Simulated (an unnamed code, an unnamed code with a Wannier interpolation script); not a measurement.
# Settings in Wannier-interpolated G0W0: GeS (Pnma), part 2 of 2

Aim: vary the Wannier model and the GW settings for GeS (Pnma) and see what the interpolated bands lose.

unnamed code; maximally localised Wannier functions, PBEsol, plane waves, PAW. Known limits of the many-body steps: not at the basis limit; no spin-orbit coupling; coarse k mesh.

So far. Step 3 (Wannier model on 2×4×4): Near the gap the model misses directly solved bands by 26.1 meV r.m.s. and by 266 meV at most in the window tested. This tests the starting bands, not the corrections carried with them.

## Step 4: A faulty Wannier input

Contents of input.yaml:

```yaml
crystal:
  lattice:
    - [10.481, 0.0, 0.0]
    - [0.0, 3.646, 0.0]
    - [0.0, 0.0, 4.299]
  atoms:
    - { symbol: Ge, position: [0.1221, 0.25, 0.1277] }
    - { symbol: Ge, position: [0.3779, 0.75, 0.6277] }
    - { symbol: Ge, position: [0.6221, 0.25, 0.3723] }
    - { symbol: Ge, position: [0.8779, 0.75, 0.8723] }
    - { symbol: S, position: [0.8495, 0.25, 0.5023] }
    - { symbol: S, position: [0.6505, 0.75, 0.0023] }
    - { symbol: S, position: [0.3495, 0.25, 0.9977] }
    - { symbol: S, position: [0.1505, 0.75, 0.4977] }
kpoints:
  mp_grid: { grid: [2, 4, 4] }
hamiltonian:
  xc: pbesol
scf:
  occupations: { method: fixed }
  n_extra_bands: 87
output:
  wannier:
    kmesh: [2, 4, 4]
    projections: [{ species: S, l: p, shell: 3 }]
    minimise: true
    write_hr: true
    seedname: w
    conv_tol: 1.0e-07
    max_iter: 4000
    disentanglement:
      window: [-1.62, 15.75]
      frozen_window: [-1.62, 11.22]
      conv_tol: 1.0e-08
```

Started as:

```sh
> dft run input.yaml --threads 3 --pin off --max-ram 92160MiB --backend cuda --events-out ev --progress --plain --runs-dir out --devices 1 --max-vram 13GiB
```

Numbers of over 12 decimals in the logs are rounded to 6 here.

Output:

```text
scf.n_extra_bands = 87 over 40 filled bands (N_el = 80.0): the run solves 127 bands
GPUs: using 1 of 1 available (devices: 1).
Engine: dft, x86_64-unknown-linux-gnu
Pseudopotentials: kind: paw
Pseudopotential: Ge, paw, valence charge 14, recommended cutoff 420 eV (normal), Ge.paw
Pseudopotential: S, paw, valence charge 6, recommended cutoff 420 eV (normal), S.paw
Functional definition: PBEsol
  exchange = pbesol_x
  correlation = pbesol_c
device memory: the entry about to start is reckoned to put 4.6 GiB on a device that reports 49.1 GiB free (of which the cap on the GPU budget leaves the run 13.0 GiB)
GPU FFT provider: cuFFT
GPU libraries: cuBLAS 13.8.2, cuFFT 12.4.0, cuSOLVER 12.3.4
Crystal: 8 atoms, lattice volume = 164.281 Å³
Basis set: ecut = 420 eV, 3225 PW (Γ)
Bands: 127, of which v1, the nominal top of the filled ones, is band 40 counted from 1 (39 counted from 0)
Symmetry: 8 space group operations
Space group: Pnma (ITA 62), of the structure as read, at distance tolerance 5.5e-5 Å
k-points: 18 of 32
Non-local potential: Ge, projectors of the file, l = 0: 2, l = 1: 2, l = 2: 3, l = 3: 1
Non-local potential: S, projectors of the file, l = 0: 2, l = 1: 2, l = 2: 2
PAW form: soft (Blöchl's): semilocal exchange-correlation on the pseudo side does not see the compensation charge
PAW frozen core: Ge, regenerated for the run's functional, and the local potential with it (the file was generated under x = pbe(κ = 0.804, μ = 0.219515), c = pbe(β = 0.066725))
PAW frozen core: S, regenerated for the run's functional, and the local potential with it (the file was generated under x = pbe(κ = 0.804, μ = 0.219515), c = pbe(β = 0.066725))
[...]
NSCF: frozen V_eff on 20 k-points
the Wannier pass solved 20 of the 32 points of its mesh, and has the states at the others by symmetry: states obtained by the crystal's operations at points that were solved too leave a residual of 3.31e-13 eV (read by the count's bands and the next), within 1.67e-5 eV
SCF converged after 7 iterations
Free energy (F): -20555.978002 eV
Harris-Foulkes:  -20555.978002 eV  (|F-HF|=6.41e-9)
Internal energy: -20555.978002 eV  (E = F + TS)
E sigma→0 (E₀):  -20555.978002 eV
Fermi energy:    7.464670 eV
--- Per-component energies (eV) ---
  E_band       = -607.617835
  E_kinetic    = 863.462599
  E_local      = -10264.465375  (includes V_loc(G=0)·N_el)
  E_nonlocal   = 1779.449958
  E_hartree    = 4428.943809
  E_xc         = -682.687119
  E_vxc        = -605.473116  (∫ρ·V_xc dr)
  E_paw        = -10234.526202  (= ΣΔE_a)
  E_vpaw       = -1238.477194  (= ΣTr[D̂ρ^β])
  E_aug_tail   = 0.001323  (compensation charges beyond the density's cutoff)
  E_ewald      = -6450.076537
  E_core_change = 3.919542  (= ΣΔE_core)
  E_smearing   = -0.000000  (= −TS)
  E_closure    = -0.000000  (closes the sum)
  Σ components = -20555.978002   (vs F -20555.978002, Δ=0.00e0)
--- Band table (eV; the first three rows and the last of 18) ---
  k-point 0: bands = [... 36 lower, 5.8114, 6.6050, 6.6167, 7.4647, 8.5156, 9.9485, 10.1459, 10.4497, ... 83 higher]
  k-point 1: bands = [... 36 lower, 5.8281, 6.4198, 7.2049, 7.3813, 8.9124, 9.2812, 9.8556, 10.1859, ... 83 higher]
  k-point 2: bands = [... 36 lower, 6.4866, 6.4866, 7.2642, 7.2642, 9.1278, 9.1278, 10.0155, 10.0155, ... 83 higher]
  k-point 17: bands = [... 36 lower, 6.0223, 6.0223, 6.0223, 6.0223, 10.2277, 10.2277, 10.2277, 10.2277, ... 83 higher]
WARN: one of the run's output files is refused, and neither it nor the files that depend on it are written in full: <dir> frozen window holds 22 > num_wann = 12 bands at ik = 0 (ik counts from 0, the k-points of the .win, .mmn and .eig files from 1)
```

The job ended after 13 s (1 × NVIDIA H100 80GB HBM3 (shared by 6 runs) with 3 threads of AMD EPYC 7R13 (Zen 3), shared host; peak memory 0.99 GiB).

The run ended with an error after its SCF cycle had converged; no result of it is taken.

The fault put into this input: trial orbitals that do not span the target bands.

## Step 5: G0W0: 2×4×4 mesh, 685 empty bands, screening to 150 eV

Now the one-shot GW correction: screening in the RPA, then the self-energy of the levels asked for.

This step: G0W0 on PBEsol, plane waves, PAW.

input.yaml, the sections that differ from step 4:

```yaml
scf:
  occupations: { method: fixed }
gw:
  n_empty_bands: 685
  ecut_chi: 150.0
  qp_bands: [v16, c8]
  screening: { model: contour_deformation }
# crystal, kpoints, hamiltonian: as in step 4
# output: removed
```

Output:

```text
GPUs: using 1 of 1 available (devices: 1).
[...]
GPU FFT provider: cuFFT
GPU libraries: cuBLAS 13.8.2, cuFFT 12.4.0, cuSOLVER 12.3.4
Crystal: 8 atoms, lattice volume = 164.281 Å³
Basis set: ecut = 420 eV, 3225 PW (Γ)
Bands: 48, of which v1, the nominal top of the filled ones, is band 40 counted from 1 (39 counted from 0)
Symmetry: 8 space group operations
[...]
k-points: 18 of 32
[...]
0    32      3.8501   -16.4373     2.8967   -13.0912  0.7007     3.3984     3.4007  root
[...]
17    45     12.2965    -9.1280    -5.0953   -14.3998  0.7226    12.4736    12.4730  root
    17    46     12.2965    -9.1280    -5.0953   -14.3998  0.7226    12.4736    12.4730  root
    17    47     12.2965    -9.1280    -5.0953   -14.3998  0.7226    12.4736    12.4730  root
    17    48     12.2965    -9.1280    -5.0953   -14.3998  0.7226    12.4736    12.4730  root
[key lines of the parts left out:]
SCF converged after 7 iterations
Free energy (F): -20555.978002 eV
Fermi energy:    7.464654 eV
```

Elapsed: 60 s, on 1 × NVIDIA H100 80GB HBM3 (shared by 6 runs) with 3 threads; peak memory 2.3 GiB.

The G0W0 gap on the mesh is 1.563 eV.

## Step 6: G0W0: 2×4×4 mesh, 318 empty bands, screening to 90 eV, plasmon pole

Changes to input.yaml since step 5:

```diff
@@ -21,5 +21,5 @@
 gw:
-  n_empty_bands: 685
-  ecut_chi: 150.0
+  n_empty_bands: 318
+  ecut_chi: 90
   qp_bands: [v16, c8]
-  screening: { model: contour_deformation }
+  screening: { model: godby_needs }
```

Output:

```text
GPUs: using 1 of 1 available (devices: 1).
[...]
GPU FFT provider: cuFFT
GPU libraries: cuBLAS 13.8.2, cuFFT 12.4.0, cuSOLVER 12.3.4
Crystal: 8 atoms, lattice volume = 164.281 Å³
Basis set: ecut = 420 eV, 3225 PW (Γ)
Bands: 48, of which v1, the nominal top of the filled ones, is band 40 counted from 1 (39 counted from 0)
Symmetry: 8 space group operations
[...]
k-points: 18 of 32
[...]
0    32      3.8501   -16.4373     2.9260   -13.0912  0.7703     3.4266     3.4300  root
[...]
17    45     12.2965    -9.1280    -4.8135   -14.3998  0.7683    12.7555    12.7548  root
    17    46     12.2965    -9.1280    -4.8135   -14.3998  0.7683    12.7555    12.7548  root
    17    47     12.2965    -9.1280    -4.8135   -14.3998  0.7683    12.7555    12.7548  root
    17    48     12.2965    -9.1280    -4.8135   -14.3998  0.7683    12.7555    12.7548  root
[key lines of the parts left out:]
SCF converged after 7 iterations
Free energy (F): -20555.978002 eV
Fermi energy:    7.464654 eV
```

The job ended after 95 s (1 × NVIDIA H100 80GB HBM3 (shared by 6 runs) with 3 threads; peak memory 2 GiB).

The G0W0 gap on the mesh is 1.455 eV.

## Step 7: Interpolated results

Times are wall times on 1 × NVIDIA H100 80GB HBM3 (shared by 6 runs) with 3 threads of AMD EPYC 7R13 (Zen 3), shared host, good to a factor of about two.

```csv
GW mesh,empty bands,cutoff (eV),frequency,gap on mesh (eV),gap over zone (eV),direct gap (eV),valence width (eV),GW time
2×4×4,685,150,contour deformation,1.563,1.513,1.563,8.960,60 s
2×4×4,318,90,plasmon pole,1.455,1.399,1.455,9.165,95 s
```

## Step 8: Outcome

| Quantity | Value |
| --- | --- |
| 2×4×4 mesh, 685 empty bands, screening to 150 eV | 1.51 eV |
| 2×4×4 mesh, 318 empty bands, screening to 90 eV, plasmon pole | 1.40 eV |

What this shows: The largest change, −0.11 eV in the gap over the zone, comes with 2×4×4 mesh, 318 empty bands, screening to 90 eV, plasmon pole. The first run is a reference, not a converged one, and where a row moves several settings no single cause can be named. Coarser Wannier mesh (2×4×4): the miss near the gap goes from 3 (the model on 4×8×8) to 26 meV and the total spread from 66.4 to 59.2 Å². With 2×4×4 mesh, 318 empty bands, screening to 90 eV, plasmon pole the gap over the zone moves by −0.11 eV and that on the mesh by −0.11 eV. Gaps over the zone and on the mesh differ where an edge lies off the mesh, or where a GW run starts from another density: the starting gap over the zone is 1.051 eV, on the GW meshes it is 1.051 eV. The 2×4×4 mesh is coarse for this cell (its supercell is 15 Å along the shortest edge). The RPA ε∞ on it, from the PBEsol start, is 11.55, 12.07 and 17.30; such meshes misread the long-range screening, most where the gap is narrow. The many-body steps are scalar-relativistic: spin-orbit coupling is not in them.

[Paths, hosts, dates, memory and timing lines, banners, echoed tables and standing remarks are left out of the program output.]

[Logs are printed without paths, hosts, clocks, repeated set-up lines and the standing remarks that a program may print on its own settings, such as how far it seeks lower states.]

[Runs of the session that timed out or met a known fault of the program may be left out.]

[Hosts, paths, dates, database ids (printed as entryN), source tags and the programs' standing remarks are cut or masked in the printed files.]
